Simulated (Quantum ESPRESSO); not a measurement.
# How RbCl (Pm-3m) screens a charge (Quantum ESPRESSO)

Aim: the relaxed cell of RbCl (Pm-3m) and its electronic and static dielectric tensors, which screen a charged defect from its periodic copies.

Calculated with Quantum ESPRESSO 7.5; Quantum ESPRESSO plane-wave DFT, PBEsol, GBRV 1.5 PBEsol potentials.

### Step 1. The starting structure

It takes space group Pm-3m (No. 221, cubic). The conventional cell has a = 3.936 Å, b = 3.936 Å, c = 3.936 Å, α = 90.00°, β = 90.00°, γ = 90.00°. Nearest to Rb lie 8 Cl at 3.41 Å. Nearest to Cl lie 8 Rb at 3.41 Å. Farther neighbours and most contacts between anions are not listed.

### Step 2. Relaxing cell and atoms

Linear response needs a structure at rest, so cell and atoms are relaxed first, and a last SCF run takes the basis of the final cell.

Contents of pw.in:

```
&CONTROL
  calculation = 'vc-relax'
  prefix = 'pwscf'
  outdir = './tmp'
  pseudo_dir = './pseudo'
  tprnfor = .true.
  tstress = .true.
  disk_io = 'low'
  nstep = 70
  forc_conv_thr = 0.00019
  etot_conv_thr = 0.0001
/
&SYSTEM
  ibrav = 0
  nat = 2
  ntyp = 2
  ecutwfc = 40
  ecutrho = 324
  nbnd = 12
  occupations = 'fixed'
/
&ELECTRONS
  conv_thr = 2d-09
  electron_maxstep = 100
  mixing_beta = 0.5
/
&IONS
  ion_dynamics = 'bfgs'
/
&CELL
  press_conv_thr = 0.3
/
ATOMIC_SPECIES
Rb    85.4678 rb_pbesol_v1.uspp.F.UPF
Cl    35.4500 cl_pbesol_v1.4.uspp.F.UPF
CELL_PARAMETERS angstrom
   3.9359705000    0.0000000000    0.0000000000
   0.0000000000    3.9359705000    0.0000000000
   0.0000000000    0.0000000000    3.9359705000
ATOMIC_POSITIONS crystal
Rb     0.0000000000    0.0000000000    0.0000000000
Cl     0.5000000000    0.5000000000    0.5000000000
K_POINTS automatic
7 7 7 0 0 0
```

Run with:

```bash
> OMP_NUM_THREADS=1 mpirun -n 4 pw.x -nk 4 -in pw.in > pw.out
```

The program printed:

```text
[shortened: banners, details of potentials and solvers, and blank lines are left out]
     Message from routine setup:
     using ibrav=0 with symmetry is DISCOURAGED, use correct ibrav instead
     K-points division:     npool     =       4
     G-vector sticks info
     bravais-lattice index     =            0
     lattice parameter (alat)  =       7.4379  a.u.
     unit-cell volume          =     411.4832 (a.u.)^3
     number of atoms/cell      =            2
     number of atomic types    =            2
     number of electrons       =        16.00
     number of Kohn-Sham states=           12
     kinetic-energy cutoff     =      40.0000  Ry
     charge density cutoff     =     324.0000  Ry
     scf convergence threshold =      2.0E-09
     mixing beta               =       0.5000
     number of iterations used =            8  plain     mixing
     energy convergence thresh.=      1.0E-04
     force convergence thresh. =      1.9E-04
     press convergence thresh. =      3.0E-01
     Exchange-correlation= SLA  PW   PSX  PSC
                           (   1   4  10   8   0   0   0)
     nstep                     =           70
     crystal axes: (cart. coord. in units of alat)
               a(1) = (   1.000000   0.000000   0.000000 )
               a(2) = (   0.000000   1.000000   0.000000 )
               a(3) = (   0.000000   0.000000   1.000000 )
     PseudoPot. # 1 for Rb read from file:
     rb_pbesol_v1.uspp.F.UPF
     Pseudo is Ultrasoft + core correction, Zval =  9.0
[...]
PseudoPot. # 2 for Cl read from file:
     cl_pbesol_v1.4.uspp.F.UPF
     Pseudo is Ultrasoft + core correction, Zval =  7.0
[...]
atomic species   valence    mass     pseudopotential
     Rb                9.00    85.46780     Rb( 1.00)
     Cl                7.00    35.45000     Cl( 1.00)
     48 Sym. Ops., with inversion, found
     site n.     atom                  positions (alat units)
         1        Rb     tau(   1) = (   0.0000000   0.0000000   0.0000000  )
         2        Cl     tau(   2) = (   0.5000000   0.5000000   0.5000000  )
     number of k points=    20
                       cart. coord. in units 2pi/alat
        k(    1) = (   0.0000000   0.0000000   0.0000000), wk =   0.0058309
        k(    2) = (   0.0000000   0.0000000   0.1428571), wk =   0.0349854
[...]
Dense  grid:    40651 G-vectors     FFT dimensions: (  45,  45,  45)
     Smooth grid:    13997 G-vectors     FFT dimensions: (  30,  30,  30)
     starting charge      15.4942, renormalised to      16.0000
     Self-consistent Calculation
     iteration #  1     ecut=    40.00 Ry     beta= 0.50
     total energy              =     -86.59052468 Ry
     estimated scf accuracy    <       0.08216518 Ry
     iteration #  2     ecut=    40.00 Ry     beta= 0.50
[...]
total energy              =     -86.60440315 Ry
     estimated scf accuracy    <          2.0E-09 Ry
     iteration #  8     ecut=    40.00 Ry     beta= 0.50
[...]
k = 0.0000 0.0000 0.0000 (  1791 PWs)   bands (ev):
   -21.8762  -9.7520  -5.7965  -5.7965  -5.7965   2.5220   2.5220   2.5220
     7.3903   8.7248   8.7248  13.5357
          k = 0.0000 0.0000 0.1429 (  1787 PWs)   bands (ev):
   -21.8693  -9.7554  -5.8436  -5.7832  -5.7832   2.1763   2.5019   2.5019
     7.8889   8.8899   9.1769  13.3984
     [... the bands of further k-points are left out ...]
     highest occupied, lowest unoccupied level (ev):     2.5958    7.3903
!    total energy              =     -86.60440315 Ry
     estimated scf accuracy    <          6.1E-10 Ry
[...]
convergence has been achieved in   8 iterations
     Forces acting on atoms (cartesian axes, Ry/au):
     atom    1 type  1   force =     0.00000000    0.00000000    0.00000000
     atom    2 type  2   force =     0.00000000    0.00000000    0.00000000
[...]
number of scf cycles    =   1
     number of bfgs steps    =   0
     enthalpy           new  =     -86.6044031480 Ry
     new trust radius        =       0.0048453084 bohr
[...]
new unit-cell volume =    410.01065 a.u.^3 (    60.75731 Ang^3 )
[...]
CELL_PARAMETERS (angstrom)
   3.931269749   0.000000000   0.000000000
   0.000000000   3.931269749   0.000000000
[...]
ATOMIC_POSITIONS (crystal)
Rb               0.0000000000        0.0000000000        0.0000000000
Cl               0.5000000000        0.5000000000        0.5000000000
[...]
Self-consistent Calculation
[...]
k = 0.0000 0.0000 0.0000 (  1791 PWs)   bands (ev):
[...]
k = 0.0000 0.0000 0.1433 (  1787 PWs)   bands (ev):
[...]
[... the bands of further k-points are left out ...]
     highest occupied, lowest unoccupied level (ev):     2.6687    7.5024
!    total energy              =     -86.60455961 Ry
[...]
convergence has been achieved in   5 iterations
     Forces acting on atoms (cartesian axes, Ry/au):
[...]
Total force =     0.000000     Total SCF correction =     0.000000
          total   stress  (Ry/bohr**3)                   (kbar)     P=       -5.50
[...]
number of scf cycles    =   3
     number of bfgs steps    =   2
     enthalpy           old  =     -86.6044703717 Ry
     enthalpy           new  =     -86.6045596113 Ry
     CASE: enthalpy          _new < enthalpy          _old
     new trust radius        =       0.0108856564 bohr
[...]
new unit-cell volume =    404.51988 a.u.^3 (    59.94366 Ang^3 )
[...]
CELL_PARAMETERS (angstrom)
[...]
ATOMIC_POSITIONS (crystal)
[...]
Self-consistent Calculation
[...]
k = 0.0000 0.0000 0.0000 (  1791 PWs)   bands (ev):
[...]
k = 0.0000 0.0000 0.1443 (  1787 PWs)   bands (ev):
[...]
[... the bands of further k-points are left out ...]
     highest occupied, lowest unoccupied level (ev):     2.8367    7.7612
!    total energy              =     -86.60476516 Ry
[...]
convergence has been achieved in   5 iterations
     Forces acting on atoms (cartesian axes, Ry/au):
[...]
Total force =     0.000000     Total SCF correction =     0.000000
          total   stress  (Ry/bohr**3)                   (kbar)     P=       -1.81
[...]
number of scf cycles    =   5
     number of bfgs steps    =   4
     enthalpy           old  =     -86.6046667521 Ry
     enthalpy           new  =     -86.6047651591 Ry
     CASE: enthalpy          _new < enthalpy          _old
     new trust radius        =       0.0128018842 bohr
[...]
new unit-cell volume =    395.79383 a.u.^3 (    58.65059 Ang^3 )
[...]
CELL_PARAMETERS (angstrom)
[...]
ATOMIC_POSITIONS (crystal)
[...]
Self-consistent Calculation
[...]
c_bands:  1 eigenvalues not converged
[...]
End of self-consistent calculation
          k = 0.0000 0.0000 0.0000 (  1743 PWs)   bands (ev):
   -21.4855  -9.4873  -5.3923  -5.3923  -5.3923   2.8513   2.8513   2.8513
     7.8867   9.0108   9.0108  13.9848
          k = 0.0000 0.0000 0.1447 (  1711 PWs)   bands (ev):
   -21.4775  -9.4927  -5.4426  -5.3768  -5.3768   2.4821   2.8271   2.8271
     8.4051   9.1817   9.4941  13.8478
     [... the bands of further k-points are left out ...]
     highest occupied, lowest unoccupied level (ev):     2.9179    7.8867
!    total energy              =     -86.60478539 Ry
[...]
The total energy is the sum of the following terms:
     one-electron contribution =     -12.60014064 Ry
     hartree contribution      =      12.43740441 Ry
     xc contribution           =     -22.44269322 Ry
     ewald contribution        =     -63.99935594 Ry
     convergence has been achieved in  10 iterations
     Forces acting on atoms (cartesian axes, Ry/au):
     atom    1 type  1   force =     0.00000000    0.00000000    0.00000000
     atom    2 type  2   force =     0.00000000    0.00000000    0.00000000
     Total force =     0.000000     Total SCF correction =     0.000000
          total   stress  (Ry/bohr**3)                   (kbar)     P=        0.08
   0.00000057   0.00000000   0.00000000            0.08        0.00        0.00
   0.00000000   0.00000057   0.00000000            0.00        0.08        0.00
[...]
JOB DONE.
```

Elapsed: 17 s, on 4 MPI ranks of Intel Xeon 6975P-C (Granite Rapids), shared host; peak memory 0.42 GiB.

The volume goes from 60.98 to 58.65 Å³, a change of -3.8 %.

### Step 3. Response to a field and to displacements

After an SCF run on the relaxed cell, ph.x solves the response to a uniform field (electronic tensor, Born charges) and to each displacement at the zone centre; dynmat.x imposes the sum rule and adds the polar modes' share, which gives the static tensor.

Contents of pw.in:

```
&CONTROL
  calculation = 'scf'
  prefix = 'pwscf'
  outdir = './tmp'
  pseudo_dir = './pseudo'
  tprnfor = .true.
  disk_io = 'low'
/
&SYSTEM
  ibrav = 0
  nat = 2
  ntyp = 2
  ecutwfc = 40
  ecutrho = 324
  nbnd = 12
  occupations = 'fixed'
/
&ELECTRONS
  conv_thr = 2d-09
  electron_maxstep = 100
  mixing_beta = 0.5
/
ATOMIC_SPECIES
Rb    85.4678 rb_pbesol_v1.uspp.F.UPF
Cl    35.4500 cl_pbesol_v1.4.uspp.F.UPF
CELL_PARAMETERS angstrom
   3.8852962541    0.0000000000    0.0000000000
   0.0000000000    3.8852962541    0.0000000000
   0.0000000000    0.0000000000    3.8852962541
ATOMIC_POSITIONS crystal
Rb     0.0000000000    0.0000000000    0.0000000000
Cl     0.5000000000    0.5000000000    0.5000000000
K_POINTS automatic
6 6 6 0 0 0
```

Contents of ph.in:

```
dielectric tensors
&INPUTPH
  prefix = 'pwscf'
  outdir = './tmp'
  tr2_ph = 1d-15
  epsil = .true.
  trans = .true.
  fildyn = 'dyn'
  alpha_mix(1) = 0.5
/
0.0 0.0 0.0
```

Contents of dynmat.in:

```
&INPUT
  fildyn = 'dyn'
  asr = 'crystal'
  lperm = .true.
/
```

Run with:

```bash
> OMP_NUM_THREADS=1 mpirun -n 4 pw.x -nk 4 -in pw.in > pw.out
> OMP_NUM_THREADS=1 mpirun -n 4 ph.x -nk 4 -in ph.in > ph.out
> OMP_NUM_THREADS=1 dynmat.x -in dynmat.in > dynmat.out
```

The program printed:

```text
[shortened: banners, details of potentials and solvers, and blank lines are left out]
[banner, memory and clock lines left out]
     ./tmp/pwscf.save/
     IMPORTANT: XC functional enforced from input :
     Exchange-correlation= PBESOL
                           (   1   4  10   8   0   0   0)
     Any further DFT definition will be discarded
     Please, verify this is what you really want
     G-vector sticks info
     Number and degeneracy of irreps per q-point
       N         xq(1)         xq(2)         xq(3)   N irreps
       1   0.000000000   0.000000000   0.000000000       2
        3   3
     Calculation of q =    0.0000000   0.0000000   0.0000000
     dielectric tensors
     bravais-lattice index     =            0
     lattice parameter (alat)  =       7.3421  a.u.
     unit-cell volume          =     395.7938 (a.u.)^3
     number of atoms/cell      =            2
     number of atomic types    =            2
     kinetic-energy cut-off    =      40.0000  Ry
     charge density cut-off    =     324.0000  Ry
     convergence threshold     =      1.0E-15
     beta                      =       0.5000
     number of iterations used =            4
     Exchange-correlation= PBESOL
                           (   1   4  10   8   0   0   0)
     crystal axes: (cart. coord. in units of alat)
               a(1) = (  1.0000  0.0000  0.0000 )
               a(2) = (  0.0000  1.0000  0.0000 )
               a(3) = (  0.0000  0.0000  1.0000 )
     Atoms inside the unit cell:
     site n.  atom      mass           positions (alat units)
        1  Rb     85.4678   tau(    1) = (    0.00000    0.00000    0.00000  )
        2  Cl     35.4500   tau(    2) = (    0.50000    0.50000    0.50000  )
     Computing dynamical matrix for
                    q = (   0.0000000   0.0000000   0.0000000 )
     49 Sym.Ops. (with q -> -q+G )
     G cutoff =  442.4165  (  39007 G-vectors)     FFT grid: ( 45, 45, 45)
     G cutoff =  218.4773  (  13517 G-vectors)  smooth grid: ( 30, 30, 30)
     number of k points=    20
                       cart. coord. in units 2pi/alat
        k(    1) = (   0.0000000   0.0000000   0.0000000), wk =   0.0092593
        k(    2) = (   0.0000000   0.0000000   0.1666667), wk =   0.0555556
[...]
PseudoPot. # 1 for Rb read from file:
     rb_pbesol_v1.uspp.F.UPF
     Pseudo is Ultrasoft + core correction, Zval =  9.0
[...]
PseudoPot. # 2 for Cl read from file:
     cl_pbesol_v1.4.uspp.F.UPF
     Pseudo is Ultrasoft + core correction, Zval =  7.0
[...]
Mode symmetry, O_h (m-3m)  point group:
     Electric field:
     Dielectric constant
     Born effective charges as d Force / d E
     Atomic displacements:
     There are    2 irreducible representations
     Representation     1      3 modes -  To be done
     Representation     2      3 modes -  To be done
     Alpha used in Ewald sum =   2.8000
     Electric Fields Calculation
      thresh= 1.000E-02 alpha_mix =  0.500 |ddv_scf|^2 =  9.479E-08
      thresh= 3.079E-05 alpha_mix =  0.500 |ddv_scf|^2 =  5.784E-09
      thresh= 7.605E-06 alpha_mix =  0.500 |ddv_scf|^2 =  1.173E-09
      thresh= 3.425E-06 alpha_mix =  0.500 |ddv_scf|^2 =  3.898E-11
      thresh= 6.244E-07 alpha_mix =  0.500 |ddv_scf|^2 =  6.055E-13
      thresh= 7.781E-08 alpha_mix =  0.500 |ddv_scf|^2 =  2.656E-15
      thresh= 5.154E-09 alpha_mix =  0.500 |ddv_scf|^2 =  5.934E-16
     End of electric fields calculation
          Dielectric constant in cartesian axis
          (       2.754618329       0.000000000       0.000000000 )
          (       0.000000000       2.754618329       0.000000000 )
          (       0.000000000       0.000000000       2.754618329 )
          Effective charges (d Force / dE) in cartesian axis without acoustic sum rule applied (asr)
           atom    1  Rb    Mean Z*:        1.23551
      Ex  (        1.23551        0.00000        0.00000 )
      Ey  (        0.00000        1.23551        0.00000 )
      Ez  (        0.00000        0.00000        1.23551 )
           atom    2  Cl    Mean Z*:       -1.23855
      Ex  (       -1.23855        0.00000        0.00000 )
      Ey  (        0.00000       -1.23855        0.00000 )
      Ez  (        0.00000        0.00000       -1.23855 )
          Effective charges Sum: Mean:       -0.00303
             -0.00303        0.00000        0.00000
              0.00000       -0.00303        0.00000
[...]
Effective charges (d Force / dE) in cartesian axis with asr applied:
           atom    1  Rb    Mean Z*:        1.23703
      E*x (        1.23703        0.00000        0.00000 )
      E*y (        0.00000        1.23703        0.00000 )
      E*z (        0.00000        0.00000        1.23703 )
           atom    2  Cl    Mean Z*:       -1.23703
      E*x (       -1.23703        0.00000        0.00000 )
      E*y (        0.00000       -1.23703        0.00000 )
      E*z (        0.00000        0.00000       -1.23703 )
     Representation #   1 modes #   1   2   3
     Self-consistent Calculation
[...]
Self-consistent Calculation
      thresh= 1.000E-02 alpha_mix =  0.500 |ddv_scf|^2 =  2.919E-07
      thresh= 5.402E-05 alpha_mix =  0.500 |ddv_scf|^2 =  4.326E-09
      thresh= 6.577E-06 alpha_mix =  0.500 |ddv_scf|^2 =  4.816E-10
      thresh= 2.195E-06 alpha_mix =  0.500 |ddv_scf|^2 =  1.973E-11
      thresh= 4.442E-07 alpha_mix =  0.500 |ddv_scf|^2 =  7.661E-13
      thresh= 8.753E-08 alpha_mix =  0.500 |ddv_scf|^2 =  3.355E-15
      thresh= 5.792E-09 alpha_mix =  0.500 |ddv_scf|^2 =  6.839E-16
     End of self-consistent calculation
     Convergence has been achieved
     Number of q in the star =    1
     List of q in the star:
          1   0.000000000   0.000000000   0.000000000
          Dielectric constant in cartesian axis
          (       2.754618329       0.000000000       0.000000000 )
          (       0.000000000       2.754618329       0.000000000 )
          (       0.000000000       0.000000000       2.754618329 )
          Effective charges (d Force / dE) in cartesian axis without acoustic sum rule applied (asr)
           atom    1  Rb    Mean Z*:        1.23551
      Ex  (        1.23551        0.00000        0.00000 )
      Ey  (        0.00000        1.23551        0.00000 )
      Ez  (        0.00000        0.00000        1.23551 )
           atom    2  Cl    Mean Z*:       -1.23855
      Ex  (       -1.23855        0.00000        0.00000 )
      Ey  (        0.00000       -1.23855        0.00000 )
      Ez  (        0.00000        0.00000       -1.23855 )
          Effective charges Sum: Mean:       -0.00303
             -0.00303        0.00000        0.00000
              0.00000       -0.00303        0.00000
[...]
Effective charges (d Force / dE) in cartesian axis with asr applied:
           atom    1  Rb    Mean Z*:        1.23703
      E*x (        1.23703        0.00000        0.00000 )
      E*y (        0.00000        1.23703        0.00000 )
      E*z (        0.00000        0.00000        1.23703 )
           atom    2  Cl    Mean Z*:       -1.23703
      E*x (       -1.23703        0.00000        0.00000 )
      E*y (        0.00000       -1.23703        0.00000 )
      E*z (        0.00000        0.00000       -1.23703 )
     Diagonalizing the dynamical matrix
     q = (    0.000000000   0.000000000   0.000000000 )
 **************************************************************************
     freq (    1) =       0.223955 [THz] =       7.470351 [cm-1]
     freq (    2) =       0.223955 [THz] =       7.470351 [cm-1]
     freq (    3) =       0.223955 [THz] =       7.470351 [cm-1]
     freq (    4) =       3.008783 [THz] =     100.362200 [cm-1]
     freq (    5) =       3.008783 [THz] =     100.362200 [cm-1]
     freq (    6) =       3.008783 [THz] =     100.362200 [cm-1]
 **************************************************************************
     Mode symmetry, O_h (m-3m)  point group:
     freq (   1-   3) =          7.5  [cm-1]   --> T_1u G_15  G_4- I
     freq (   4-   6) =        100.4  [cm-1]   --> T_1u G_15  G_4- I
     INITIALIZATION:
     DIELECTRIC CONSTANT AND EFFECTIVE CHARGES:
     DYNAMICAL MATRIX:
      Additional routines
```

Run time: 42 s. Hardware: 4 MPI ranks; peak memory 0.49 GiB; 2.7 min of CPU time.

dynmat.x ends with

```
# mode   [cm-1]    [THz]      IR
    1     -0.00   -0.0000    0.0000
    2      0.00    0.0000    0.0000
    3      0.00    0.0000    0.0000
    4    100.04    2.9992    1.4090
    5    100.04    2.9992    1.4090
    6    100.04    2.9992    1.4090

Electronic dielectric permittivity tensor (relative, adimensional)
         2.754618    0.000000    0.000000
         0.000000    2.754618    0.000000
         0.000000    0.000000    2.754618

 ... with zone-center polar mode contributions
         7.873759   -0.000000   -0.000000
        -0.000000    7.873759    0.000000
        -0.000000    0.000000    7.873759
```

Electronic dielectric tensor:

```
2.75 0.00 0.00
0.00 2.75 0.00
0.00 0.00 2.75
```

Static dielectric tensor:

```
7.87 0.00 0.00
0.00 7.87 0.00
0.00 0.00 7.87
```

Optical modes at the zone centre without the long-range field (cm⁻¹): 100, 100, 100.

### Step 4. What came out

```
electronic dielectric constant, mean              : 2.75
static dielectric constant, mean                  : 7.87
lowest optical mode                               : 100 cm⁻¹
highest optical mode without the long-range field : 100 cm⁻¹
```

The electrons alone screen by 2.75 on average and the ions raise this to 7.87, so the ions give 65 % of the static constant. All optical modes are real, so the cell is stable against zone-centre distortions; other wavevectors weren't tested. A semilocal functional tends to give too large an electronic constant, the mesh wasn't converged for it, and all is harmonic and at 0 K.

[Logs are printed without paths, hosts, clocks, repeated set-up lines and the standing remarks that a program may print on its own settings, such as how far it seeks lower states.]

[Hosts, paths, dates, database ids (printed as entryN), source tags and the programs' standing remarks are cut or masked in the printed files.]
